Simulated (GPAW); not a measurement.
An input for GPAW 26.7.0 (ZnS2 (Pa-3)):

```python
import json
import numpy as np
from gpaw.mpi import world
from gpaw.response.g0w0 import G0W0

gw = G0W0('full.gpw',
    filename='gw',
    kpts=[0],
    bands=(46, 50),
    ecut=65,
    nbands=250,
    integrate_gamma='WS',
    frequencies={'type': 'nonlinear', 'domega0': 0.1, 'omega2': 15.0},
    eta=0.1,
    nblocksmax=True)
gw.calculate()
res = {mode: {k: v for k, v in r.items() if k != 'sigma_eskwn'}
       for mode, r in gw.all_results.items()}

if world.rank == 0:
    with open('result.json', 'w') as f:
        json.dump(res, f, default=lambda x: x.tolist())
```

```sh
mpirun -n 4 gpaw python run.py
```

The stored states that it reads are on a 2×2×2 mesh. It takes space group Pa-3 (No. 205, cubic). The conventional cell has a = 5.945 Å, b = 5.945 Å, c = 5.945 Å, α = 90.00°, β = 90.00°, γ = 90.00°. Nearest to Zn lie 6 S at 2.52 Å. S has 1 S at 2.06 Å and 3 Zn at 2.52 Å nearest. Farther neighbours and most contacts between anions are not listed.

How long will it take on 4 MPI ranks of Arm Neoverse V1, shared host, and how much memory?

It took 2.9 min; on shared hardware allow 88 s to 5.9 min. Peak host memory was 2.8 GiB.

The screening grows as filled bands × empty bands × pairs of k points, times the square of the screening basis for the matrix.

[Paths, hosts, dates, memory and timing lines, banners, echoed tables and standing remarks are left out of the program output.]

[Logs are printed without paths, hosts, clocks, repeated set-up lines and the standing remarks that a program may print on its own settings, such as how far it seeks lower states.]

[Runs of the session that timed out or met a known fault of the program may be left out.]

[Hosts, paths, dates, database ids (printed as entryN), source tags and the programs' standing remarks are cut or masked in the printed files.]
